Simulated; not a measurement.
# Charge state +2 of Ta_i (4-fold void) in LiTaO3 (R3c)

One charge state (+2) of a self-interstitial in LiTaO3 (R3c), run in a cell of 80 host atoms with 1 Ta put in.

Method: plane-wave PAW DFT, PBEsol; relaxation and single points of a defect supercell at fixed charge in a uniform background.

### 1. Starting point

The cell holds 81 atoms: 16 Li, 17 Ta and 48 O. Its edges and angles: a = 10.934 Å, b = 10.934 Å, c = 10.934 Å, α = 56.1°, β = 56.1°, γ = 56.1°. It derives from LiTaO3 (space group R3c). Nearest the centre at fractional (0.372, 0.286, 0.319): Ta81 at 0.00 Å, Li2 at 1.86 Å, O10 at 1.87 Å, O5 at 1.87 Å, O48 at 1.89 Å, Ta4 at 2.14 Å, O9 at 2.39 Å, O27 at 2.45 Å. The cell carries charge +2.

Screening for the image-charge correction: ε∞ = (5.06, 5.06, 5.17), ε0 = (42.66, 42.66, 37.55), from a response run on this crystal (DFPT, PBEsol) at that run's own cell.

The cell's shortest repeat is 10.3 Å.

The run is spin-polarised, with the moment locked to 1 μB.

### 2. Relaxing the atoms, PBEsol

Each atom starts 0.05 Å or so off its site in a random direction. Forces are taken at one point at (¼, ¼, ¼). The cell holds 2 electrons fewer than the neutral one, with a uniform background that keeps it neutral on the whole. The electron count is odd, so at least one spin is unpaired; this run locks the moment at 1 μB.

File qp2_M1.relax/input.yaml:

```yaml
crystal:
  lattice:
    - [5.13920616, 2.96712202, 9.18299694]
    - [-5.13920616, 2.96712202, 9.18299694]
    - [0.0, -5.93424415, 9.18299691]
  atoms:
    - { symbol: Li, position: [0.14120164, 0.14120164, 0.14120164] }
    - { symbol: Li, position: [0.39120164, 0.39120164, 0.39120164] }
    - { symbol: Ta, position: [0.49959563, 0.49959563, 0.49959563] }
    - { symbol: Ta, position: [0.24959563, 0.24959563, 0.24959563] }
    - { symbol: O, position: [0.43227095, 0.30853345, 0.11249782] }
    - { symbol: O, position: [0.18227095, 0.36249782, 0.05853345] }
    - { symbol: O, position: [0.36249782, 0.05853345, 0.18227095] }
    - { symbol: O, position: [0.05853345, 0.18227095, 0.36249782] }
    - { symbol: O, position: [0.11249782, 0.43227095, 0.30853345] }
    - { symbol: O, position: [0.30853345, 0.11249782, 0.43227095] }
    - { symbol: Li, position: [0.14120164, 0.14120164, 0.64120164] }
    - { symbol: Li, position: [0.39120164, 0.39120164, 0.89120164] }
    - { symbol: Ta, position: [0.49959563, 0.49959563, 0.99959563] }
    - { symbol: Ta, position: [0.24959563, 0.24959563, 0.74959563] }
    - { symbol: O, position: [0.43227095, 0.30853345, 0.61249782] }
    - { symbol: O, position: [0.18227095, 0.36249782, 0.55853345] }
    - { symbol: O, position: [0.36249782, 0.05853345, 0.68227095] }
    - { symbol: O, position: [0.05853345, 0.18227095, 0.86249782] }
    - { symbol: O, position: [0.11249782, 0.43227095, 0.80853345] }
    - { symbol: O, position: [0.30853345, 0.11249782, 0.93227095] }
    - { symbol: Li, position: [0.14120164, 0.64120164, 0.14120164] }
    - { symbol: Li, position: [0.39120164, 0.89120164, 0.39120164] }
    - { symbol: Ta, position: [0.49959563, 0.99959563, 0.49959563] }
    - { symbol: Ta, position: [0.24959563, 0.74959563, 0.24959563] }
    - { symbol: O, position: [0.43227095, 0.80853345, 0.11249782] }
    - { symbol: O, position: [0.18227095, 0.86249782, 0.05853345] }
    - { symbol: O, position: [0.36249782, 0.55853345, 0.18227095] }
    - { symbol: O, position: [0.05853345, 0.68227095, 0.36249782] }
    - { symbol: O, position: [0.11249782, 0.93227095, 0.30853345] }
    - { symbol: O, position: [0.30853345, 0.61249782, 0.43227095] }
    - { symbol: Li, position: [0.14120164, 0.64120164, 0.64120164] }
    - { symbol: Li, position: [0.39120164, 0.89120164, 0.89120164] }
    - { symbol: Ta, position: [0.49959563, 0.99959563, 0.99959563] }
    - { symbol: Ta, position: [0.24959563, 0.74959563, 0.74959563] }
    - { symbol: O, position: [0.43227095, 0.80853345, 0.61249782] }
    - { symbol: O, position: [0.18227095, 0.86249782, 0.55853345] }
    - { symbol: O, position: [0.36249782, 0.55853345, 0.68227095] }
    - { symbol: O, position: [0.05853345, 0.68227095, 0.86249782] }
    - { symbol: O, position: [0.11249782, 0.93227095, 0.80853345] }
    - { symbol: O, position: [0.30853345, 0.61249782, 0.93227095] }
    - { symbol: Li, position: [0.64120164, 0.14120164, 0.14120164] }
    - { symbol: Li, position: [0.89120164, 0.39120164, 0.39120164] }
    - { symbol: Ta, position: [0.99959563, 0.49959563, 0.49959563] }
    - { symbol: Ta, position: [0.74959563, 0.24959563, 0.24959563] }
    - { symbol: O, position: [0.93227095, 0.30853345, 0.11249782] }
    - { symbol: O, position: [0.68227095, 0.36249782, 0.05853345] }
    - { symbol: O, position: [0.86249782, 0.05853345, 0.18227095] }
    - { symbol: O, position: [0.55853345, 0.18227095, 0.36249782] }
    - { symbol: O, position: [0.61249782, 0.43227095, 0.30853345] }
    - { symbol: O, position: [0.80853345, 0.11249782, 0.43227095] }
    - { symbol: Li, position: [0.64120164, 0.14120164, 0.64120164] }
    - { symbol: Li, position: [0.89120164, 0.39120164, 0.89120164] }
    - { symbol: Ta, position: [0.99959563, 0.49959563, 0.99959563] }
    - { symbol: Ta, position: [0.74959563, 0.24959563, 0.74959563] }
    - { symbol: O, position: [0.93227095, 0.30853345, 0.61249782] }
    - { symbol: O, position: [0.68227095, 0.36249782, 0.55853345] }
    - { symbol: O, position: [0.86249782, 0.05853345, 0.68227095] }
    - { symbol: O, position: [0.55853345, 0.18227095, 0.86249782] }
    - { symbol: O, position: [0.61249782, 0.43227095, 0.80853345] }
    - { symbol: O, position: [0.80853345, 0.11249782, 0.93227095] }
    - { symbol: Li, position: [0.64120164, 0.64120164, 0.14120164] }
    - { symbol: Li, position: [0.89120164, 0.89120164, 0.39120164] }
    - { symbol: Ta, position: [0.99959563, 0.99959563, 0.49959563] }
    - { symbol: Ta, position: [0.74959563, 0.74959563, 0.24959563] }
    - { symbol: O, position: [0.93227095, 0.80853345, 0.11249782] }
    - { symbol: O, position: [0.68227095, 0.86249782, 0.05853345] }
    - { symbol: O, position: [0.86249782, 0.55853345, 0.18227095] }
    - { symbol: O, position: [0.55853345, 0.68227095, 0.36249782] }
    - { symbol: O, position: [0.61249782, 0.93227095, 0.30853345] }
    - { symbol: O, position: [0.80853345, 0.61249782, 0.43227095] }
    - { symbol: Li, position: [0.64120164, 0.64120164, 0.64120164] }
    - { symbol: Li, position: [0.89120164, 0.89120164, 0.89120164] }
    - { symbol: Ta, position: [0.99959563, 0.99959563, 0.99959563] }
    - { symbol: Ta, position: [0.74959563, 0.74959563, 0.74959563] }
    - { symbol: O, position: [0.93227095, 0.80853345, 0.61249782] }
    - { symbol: O, position: [0.68227095, 0.86249782, 0.55853345] }
    - { symbol: O, position: [0.86249782, 0.55853345, 0.68227095] }
    - { symbol: O, position: [0.55853345, 0.68227095, 0.86249782] }
    - { symbol: O, position: [0.61249782, 0.93227095, 0.80853345] }
    - { symbol: O, position: [0.80853345, 0.61249782, 0.93227095] }
    - { symbol: Ta, position: [0.37181, 0.285581, 0.319469] }
  host:
    repeats: [2, 2, 2]
    atoms:
      - { symbol: Li, position: [0.28240328, 0.28240328, 0.28240328] }
      - { symbol: Li, position: [0.78240328, 0.78240328, 0.78240328] }
      # ... 8 more atoms of the perfect host
total_charge: 2
basis:
  ecutwfc: 420
  xc_grid: 2
hamiltonian:
  xc: pbesol
kpoints:
  mp_grid: { grid: [1, 1, 1], shift: [0.25, 0.25, 0.25] }
magnetization:
  spin_polarized: true
  initial_magnetization: 1
  spin_locking: { lock_magnetization: hard }
scf:
  occupations: { method: fixed }
  max_iter: 100
output:
  forces: true
  charged_corrections:
    epsilon: [5.06, 5.06, 5.17]
    static_epsilon: [42.66, 42.66, 37.55]
    defect_position: [0.37181, 0.285581, 0.319469]
relax:
  f_tol: 0.02
  max_steps: 80
  random_displacement: { amplitude: 0.05, seed: 8708 }
checkpoint:
  write: "../qp2_M1.relax.run"
  compress: false
  write_wavefunctions: true
  write_every: 100000
```

The run is started by

```
$ dft run input.yaml --threads 4 --pin off --max-ram 14131MiB --backend cpu --events-out ev --progress --plain --runs-dir out
```

Numbers of over 12 decimals in the logs are rounded to 6 here.

Output:

```text
[... repeated set-up lines and file paths are left out, and long positions are rounded to six places ...]
Engine: dft, aarch64-unknown-linux-gnu
Pseudopotentials: kind: paw
Pseudopotential: Li, paw, valence charge 3, recommended cutoff 420 eV (normal), Li.paw
Pseudopotential: Ta, paw, valence charge 13, recommended cutoff 420 eV (normal), Ta.paw
Pseudopotential: O, paw, valence charge 6, recommended cutoff 420 eV (normal), O.paw
Functional definition: PBEsol
  exchange = pbesol_x
  correlation = pbesol_c
Crystal: 81 atoms, lattice volume = 840.170 Å³
Basis set: ecut = 420 eV, 16399 PW (Γ), exchange–correlation on 150×150×150 points (8 copies of the dense FFT grid, shifted against one another)
Bands: 359, of which v1, the nominal top of the filled ones, is band 278 counted from 1 (277 counted from 0)
Symmetry: 1 space group operations
k-points: 1
Non-local potential: Li, projectors of the file, l = 0: 3, l = 1: 2, l = 2: 1
Non-local potential: Ta, projectors of the file, l = 0: 3, l = 1: 2, l = 2: 2, l = 3: 1
Non-local potential: O, projectors of the file, l = 0: 2, l = 1: 2, l = 2: 1
PAW form: soft (Blöchl's): semilocal exchange-correlation on the pseudo side does not see the compensation charge
PAW frozen core: Ta, regenerated for the run's functional, and the local potential with it (the file was generated under x = pbe(κ = 0.804, μ = 0.219515), c = pbe(β = 0.066725))
PAW frozen core: O, regenerated for the run's functional, and the local potential with it (the file was generated under x = pbe(κ = 0.804, μ = 0.219515), c = pbe(β = 0.066725))
PAW one-centre angular grid: Li, 110 points (default); XC on 64 Gauss nodes
PAW one-centre angular grid: Ta, 590 points (default); XC on 64 Gauss nodes
PAW one-centre angular grid: O, 110 points (default); XC on 64 Gauss nodes
Initial density: superposition of atomic densities (chi_scale 0.1, normalization cell, long waves kept (reshape's long-wave potential 0.45 eV rms))
Starting moments: Σ|m| = 1 μB on 81 of 81 sites
Initial wavefunctions: pseudopotential atomic-orbital guess
Functional: x = pbesol(κ = 0.804, μ = 0.123457), c = pbesol(β = 0.046)
SCF iter   1: F=—  HF=-197001.561349 eV  |F-HF|=—  |Δ(HF+E_count)|=         —  Δρ=4.20e-2 (↑4.14e-2 ↓4.20e-2)  dr2=1.38e2  dr2_m=6.91e-2  M=1.000 μB ∫|m|=1.038 μB  β_m=0.30  ethr=3.10e-3  ⟨swp⟩=5.0  Hψ=2174  notcnv=0  defer=158
preconditioner: auto → Resta (q_TF=auto, 2.546 Å⁻¹)  ε∞=5.1  [insulator: Δε(μ)=0.033 eV  Ē_g=12.424 eV  n_scr=234 (ndim 8)  ℏωp=25.2 eV  f_vac=0.000  ε∞_Penn≈5.1]
spin=Collinear: Resta preconditioning applied to the charge; magnetization (m = ρ↑ − ρ↓) channel mixes plain (no charge-response kernel on spin).
SCF iter   2: F=—  HF=-196988.983984 eV  |F-HF|=—  |Δ(HF+E_count)|=    1.26e1  Δρ=2.56e-2 (↑2.49e-2 ↓2.56e-2)  dr2=1.90e1  dr2_m=1.27e-1  M=1.000 μB ∫|m|=1.094 μB  β_m=0.35  ethr=3.10e-3  ⟨swp⟩=3.0  Hψ=1244  notcnv=0  defer=159
SCF iter   3: F=—  HF=-196986.043890 eV  |F-HF|=—  |Δ(HF+E_count)|=    2.94e0  Δρ=1.59e-2 (↑1.58e-2 ↓1.59e-2)  dr2=6.51e0  dr2_m=5.59e-2  M=1.000 μB ∫|m|=1.087 μB  β_m=0.54  ethr=3.10e-3  ⟨swp⟩=2.0  Hψ=913  notcnv=0  defer=159
SCF iter   4: F=—  HF=-196984.891488 eV  |F-HF|=—  |Δ(HF+E_count)|=    1.15e0  Δρ=4.91e-3 (↑4.91e-3 ↓4.88e-3)  dr2=8.73e-1  dr2_m=4.16e-3  M=1.000 μB ∫|m|=1.064 μB  β_m=0.58  ethr=1.17e-3  ⟨swp⟩=2.5  Hψ=1059  notcnv=0  defer=159
SCF iter   5: F=—  HF=-196984.829503 eV  |F-HF|=—  |Δ(HF+E_count)|=   6.20e-2  Δρ=1.60e-3 (↑1.59e-3 ↓1.60e-3)  dr2=8.05e-2  dr2_m=6.35e-4  M=1.000 μB ∫|m|=1.068 μB  β_m=0.74  ethr=1.57e-4  ⟨swp⟩=2.0  Hψ=1039  notcnv=0  defer=159
SCF iter   6: F=—  HF=-196984.855551 eV  |F-HF|=—  |Δ(HF+E_count)|=   2.60e-2  Δρ=7.37e-4 (↑7.37e-4 ↓7.10e-4)  dr2=1.97e-2  dr2_m=8.33e-5  M=1.000 μB ∫|m|=1.068 μB  β_m=0.76  ethr=1.45e-5  ⟨swp⟩=2.5  Hψ=954  notcnv=0  defer=159
SCF iter   7: F=—  HF=-196984.859343 eV  |F-HF|=—  |Δ(HF+E_count)|=   3.79e-3  Δρ=3.21e-4 (↑3.11e-4 ↓3.21e-4)  dr2=3.35e-3  dr2_m=6.16e-6  M=1.000 μB ∫|m|=1.067 μB  β_m=0.73  ethr=3.55e-6  ⟨swp⟩=2.0  Hψ=953  notcnv=0  defer=159
SCF iter   8: F=—  HF=-196984.859806 eV  |F-HF|=—  |Δ(HF+E_count)|=   4.63e-4  Δρ=1.30e-4 (↑1.30e-4 ↓1.26e-4)  dr2=5.83e-4  dr2_m=2.73e-6  M=1.000 μB ∫|m|=1.067 μB  β_m=0.76  ethr=6.04e-7  ⟨swp⟩=2.0  Hψ=1098  notcnv=0  defer=159
SCF iter   9: F=—  HF=-196984.859992 eV  |F-HF|=—  |Δ(HF+E_count)|=   1.86e-4  Δρ=4.09e-5 (↑4.09e-5 ↓3.91e-5)  dr2=5.90e-5  dr2_m=4.73e-7  M=1.000 μB ∫|m|=1.067 μB  β_m=0.80  ethr=1.05e-7  ⟨swp⟩=2.0  Hψ=877  notcnv=0  defer=159
SCF iter  10: F=—  HF=-196984.860020 eV  |F-HF|=—  |Δ(HF+E_count)|=   2.84e-5  Δρ=2.52e-5 (↑2.52e-5 ↓2.46e-5)  dr2=1.88e-5  dr2_m=2.51e-8  M=1.000 μB ∫|m|=1.067 μB  β_m=0.73  ethr=1.80e-9  ⟨swp⟩=4.0  Hψ=2121  notcnv=0
SCF iter  11: F=-196984.860021 eV  HF=-196984.860020 eV  |F-HF|=2.09e-7  |Δ(HF+E_count)|=   4.02e-7  Δρ=7.72e-6 (↑7.59e-6 ↓7.72e-6)  dr2=1.87e-6  dr2_m=1.14e-8  M=1.000 μB ∫|m|=1.067 μB  ethr=1.80e-9  ⟨swp⟩=3.0  Hψ=1668  notcnv=0
SCF 1 converged in 11 iterations: F = -196984.860021 eV  dr2 = 1.87e-6
  greatest PAW one-centre occupation: 1.000 electrons in one spin orbital (limit 2), on the Li atom at site 1 (counted from 0), in its partial waves of l = 0
relax step   1: F+E_penalty+E_count = -196984.86002059 eV  Δ(F+E_penalty+E_count) = +0.000e0 eV  max|allowed force component| = 2.347e1 eV/Å  Δτ_max = 0.0000 Å  (11 SCF iters, dr2 threshold 1.00e-5 eV, accepted)
[... the SCF cycles and remarks between the steps are left out from here to the last step ...]
relax step   2: F+E_penalty+E_count = -196991.86230399 eV  Δ(F+E_penalty+E_count) = -7.002e0 eV  max|allowed force component| = 6.917e0 eV/Å  Δτ_max = 0.1949 Å  (7 SCF iters, dr2 threshold 1.00e-4 eV, accepted)
relax step   3: F+E_penalty+E_count = -196995.22732286 eV  Δ(F+E_penalty+E_count) = -3.365e0 eV  max|allowed force component| = 4.100e0 eV/Å  Δτ_max = 0.1986 Å  (7 SCF iters, dr2 threshold 1.00e-4 eV, accepted)
relax step   4: F+E_penalty+E_count = -196996.40880028 eV  Δ(F+E_penalty+E_count) = -1.181e0 eV  max|allowed force component| = 1.611e0 eV/Å  Δτ_max = 0.2000 Å  (7 SCF iters, dr2 threshold 1.00e-4 eV, accepted)
relax step   5: F+E_penalty+E_count = -196996.52926679 eV  Δ(F+E_penalty+E_count) = -1.205e-1 eV  max|allowed force component| = 1.520e0 eV/Å  Δτ_max = 0.1560 Å  (7 SCF iters, dr2 threshold 1.00e-4 eV, accepted)
relax step   6: F+E_penalty+E_count = -196996.72722980 eV  Δ(F+E_penalty+E_count) = -1.980e-1 eV  max|allowed force component| = 2.463e-1 eV/Å  Δτ_max = 0.0917 Å  (6 SCF iters, dr2 threshold 1.00e-4 eV, accepted)
relax step   7: F+E_penalty+E_count = -196996.74320758 eV  Δ(F+E_penalty+E_count) = -1.598e-2 eV  max|allowed force component| = 8.530e-2 eV/Å  Δτ_max = 0.0170 Å  (6 SCF iters, dr2 threshold 3.79e-6 eV, accepted)
relax step   8: F+E_penalty+E_count = -196996.74887202 eV  Δ(F+E_penalty+E_count) = -5.664e-3 eV  max|allowed force component| = 8.359e-2 eV/Å  Δτ_max = 0.0226 Å  (7 SCF iters, dr2 threshold 4.55e-7 eV, accepted)
relax step   9: F+E_penalty+E_count = -196996.75204271 eV  Δ(F+E_penalty+E_count) = -3.171e-3 eV  max|allowed force component| = 3.563e-2 eV/Å  Δτ_max = 0.0145 Å  (6 SCF iters, dr2 threshold 8.38e-7 eV, accepted)
SCF iter   1: F=—  HF=-196996.752604 eV  |F-HF|=—  |Δ(HF+E_count)|=         —  Δρ=1.37e-4 (↑1.37e-4 ↓1.35e-4)  dr2=5.92e-4  dr2_m=4.80e-6  M=1.000 μB ∫|m|=1.072 μB  β_m=0.30  ethr=8.08e-7  ⟨swp⟩=4.0  Hψ=1283  notcnv=0  defer=159
SCF iter   2: F=—  HF=-196996.752526 eV  |F-HF|=—  |Δ(HF+E_count)|=   7.85e-5  Δρ=9.00e-5 (↑9.00e-5 ↓8.99e-5)  dr2=2.29e-4  dr2_m=2.00e-6  M=1.000 μB ∫|m|=1.072 μB  β_m=0.53  ethr=1.07e-7  ⟨swp⟩=1.0  Hψ=742  notcnv=0  defer=148
SCF iter   3: F=—  HF=-196996.752486 eV  |F-HF|=—  |Δ(HF+E_count)|=   3.93e-5  Δρ=2.81e-5 (↑2.81e-5 ↓2.81e-5)  dr2=2.65e-5  dr2_m=1.48e-7  M=1.000 μB ∫|m|=1.072 μB  β_m=0.57  ethr=4.13e-8  ⟨swp⟩=2.0  Hψ=972  notcnv=0  defer=148
SCF iter   4: F=—  HF=-196996.752593 eV  |F-HF|=—  |Δ(HF+E_count)|=   1.07e-4  Δρ=7.99e-6 (↑7.99e-6 ↓7.91e-6)  dr2=2.86e-6  dr2_m=4.68e-9  M=1.000 μB ∫|m|=1.072 μB  β_m=0.71  ethr=4.77e-9  ⟨swp⟩=2.0  Hψ=1023  notcnv=0  defer=148
SCF iter   5: F=—  HF=-196996.752593 eV  |F-HF|=—  |Δ(HF+E_count)|=   1.69e-7  Δρ=3.38e-6 (↑3.38e-6 ↓3.31e-6)  dr2=4.03e-7  dr2_m=2.01e-9  M=1.000 μB ∫|m|=1.072 μB  β_m=0.74  ethr=5.16e-10  ⟨swp⟩=2.0  Hψ=1087  notcnv=0  defer=148
SCF iter   6: F=-196996.752593 eV  HF=-196996.752593 eV  |F-HF|=3.91e-8  |Δ(HF+E_count)|=   4.67e-8  Δρ=1.78e-6 (↑1.78e-6 ↓1.75e-6)  dr2=9.85e-8  dr2_m=3.69e-10  M=1.000 μB ∫|m|=1.072 μB  ethr=1.80e-11  ⟨swp⟩=4.0  Hψ=1918  notcnv=0
SCF 10 converged in 6 iterations: F = -196996.752593 eV  dr2 = 9.85e-8
relax step  10: F+E_penalty+E_count = -196996.75259324 eV  Δ(F+E_penalty+E_count) = -5.505e-4 eV  max|allowed force component| = 1.354e-2 eV/Å  Δτ_max = 0.0042 Å  (6 SCF iters, accepted)
NSCF: frozen V_eff on 1 k-points
the band table was solved once a step of the walk had ended and its energy, with any forces and stress, was formed, with the checks that follow a solve (3118 applications of the Hamiltonian). They found nothing against the state; [...]
SCF converged after 6 iterations
Stability checked in part: among states of this total moment the steps that led to this state did not find it unstable. No probe was made; neither looks for a lower state of another moment (fixed_total_moment; see scf.lower_state_search)
Magnetization: 1.0000 μB (278.0000 up, 277.0000 down)
Absolute magnetization: 1.0791 μB (∫|ρ↑−ρ↓|, with the PAW one-centre terms)
Spin contamination: 0.0019 ħ² per cell (⟨S²⟩ above its minimum at these occupations)
Per-site moments (μB) at R_I (Å): [(2.459693390046524e-5, 0.814200), (4.929392309385713e-5, 0.780028), (0.000727406, 0.778459), [... 78 left out ...]
Free energy (F): -196996.752593 eV
Harris-Foulkes:  -196996.752593 eV  (|F-HF|=3.91e-8)
Internal energy: -196996.752593 eV  (E = F + TS)
E sigma→0 (E₀):  -196996.752593 eV
Fermi energy:    11.678847 (↑ 11.678847, ↓ 10.832323) eV
--- Per-component energies (eV) ---
  E_band       = -4698.352920
  E_kinetic    = 14930.939996
  E_local      = -32246.499229  (includes V_loc(G=0)·N_el)
  E_nonlocal   = 2078.017946
  E_hartree    = 11278.326638
  E_xc         = -7337.828286
  E_vxc        = -8149.184001  (∫ρ·V_xc dr)
  E_paw        = -148268.068821  (= ΣΔE_a)
  E_vpaw       = -3868.403340  (= ΣTr[D̂ρ^β])
  E_aug_tail   = 0.121012  (compensation charges beyond the density's cutoff)
  E_ewald      = -37437.087658
  E_core_change = 5.325810  (= ΣΔE_core)
  E_smearing   = -0.000000  (= −TS)
  E_closure    = -0.000000  (closes the sum)
  E_deformation_potential = 37.499144  (in the stress; not in F)
  Σ components = -196996.752593   (vs F -196996.752593, Δ=0.00e0)
--- Forces (eV/Å), atoms counted from 1 ---
  atom   1  Li     0.00171557     0.00280877    -0.00132680
  atom   2  Li     0.00819360     0.00298782    -0.00580032
  [... 1 atom left out ...]
  atom   4  Ta    -0.00198324    -0.00367664     0.01019389
  atom   5  O      0.00222886    -0.00281815     0.00354454
  [... 3 atoms left out ...]
  atom   9  O      0.00360011    -0.00222875     0.00058415
  atom  10  O     -0.00227642     0.00315029     0.00111536
  [... 5 atoms left out ...]
  atom  16  O      0.00291548    -0.00406800     0.00219423
  [... 10 atoms left out ...]
  atom  27  O      0.00135248    -0.00008704     0.00267806
  [... 13 atoms left out ...]
  atom  41  Li     0.00048487     0.00090214     0.00093658
  [... 6 atoms left out ...]
  atom  48  O     -0.00391312     0.00047938    -0.00010001
  [... 32 atoms left out ...]
  atom  81  Ta    -0.00818176     0.00461407    -0.01353664
  max |Σ_I F_I| component: 9.02e-5 eV/Å
--- Charged-cell corrections in eV (Makov–Payne, q = +2.000 e, ε = [42.660, 42.660, 37.550]) ---
  F (periodic)     = -196996.752593  (uncorrected; the corrections below are reported, never added to it)
  E_corr1          = +0.214773  (monopole, q²α_M/2ε̄L, of the cell on which ε is isotropic)
  F Makov-Payne    = -196996.537820  (F + E_corr1; no measured alignment; for a localised charge, not one spread in a band: unchecked)
  no potential alignment in this run, which stands beside a crystal: run the host's input off dft write-host-input, and read the two finished runs by dft place-levels (neither reads a slab, a wire or a sheet, whose cell leaves a vacuum)
--- Band table (eV) ---
  k-point 0 ↑: bands = ["-58.7136", "-58.6951", "-58.6882", "-58.6649", [... 351 left out ...] "18.3053", "18.3465", "18.4264", "18.4773"]
  k-point 0 ↓: bands = ["-58.7099", "-58.6879", "-58.6849", "-58.6615", [... 351 left out ...] "18.3232", "18.3711", "18.4402", "18.4966"]
--- Relaxed structure (10 steps of the walk, 10 accepted, 0 SCFs on fresh bases) ---
  F+E_penalty+E_count = -196996.75259324 eV   max|allowed force component| = 1.354e-2 eV/Å
  atoms:
    - { symbol: Li, position: [0.131479, 0.130565, 0.128146] }
    - { symbol: Li, position: [0.408548, 0.419510, 0.413544] }
    [... 1 atom left out ...]
    - { symbol: Ta, position: [0.235062, 0.232155, 0.238314] }
    - { symbol: O, position: [0.433730, 0.302858, 0.106291] }
    [... 3 atoms left out ...]
    - { symbol: O, position: [0.117160, 0.436590, 0.300619] }
    - { symbol: O, position: [0.307730, 0.108832, 0.434431] }
    [... 5 atoms left out ...]
    - { symbol: O, position: [0.201312, 0.362412, 0.534311] }
    [... 10 atoms left out ...]
    - { symbol: O, position: [0.357217, 0.548317, 0.197208] }
    [... 13 atoms left out ...]
    - { symbol: Li, position: [0.655789, 0.132201, 0.133544] }
    [... 6 atoms left out ...]
    - { symbol: O, position: [0.542570, 0.194997, 0.362824] }
    [... 32 atoms left out ...]
    - { symbol: Ta, position: [0.335619, 0.326638, 0.318320] }
```

Wall time 4.2 min (4 threads of Arm Neoverse V2, shared host); peak memory 3.5 GiB; 16 min of CPU time.

[end of part 1 of 2]

[Logs are printed without paths, hosts, clocks, repeated set-up lines and the standing remarks that a program may print on its own settings, such as how far it seeks lower states.]

[Hosts, paths, dates, database ids (printed as entryN), source tags and the programs' standing remarks are cut or masked in the printed files.]

[A defect's name tells the site on which it was built; relaxed atoms can leave that site.]

[For some hosts the program warned that the k-mesh of the response run may be too coarse for force constants and the static dielectric constant; such warnings are not shown here.]
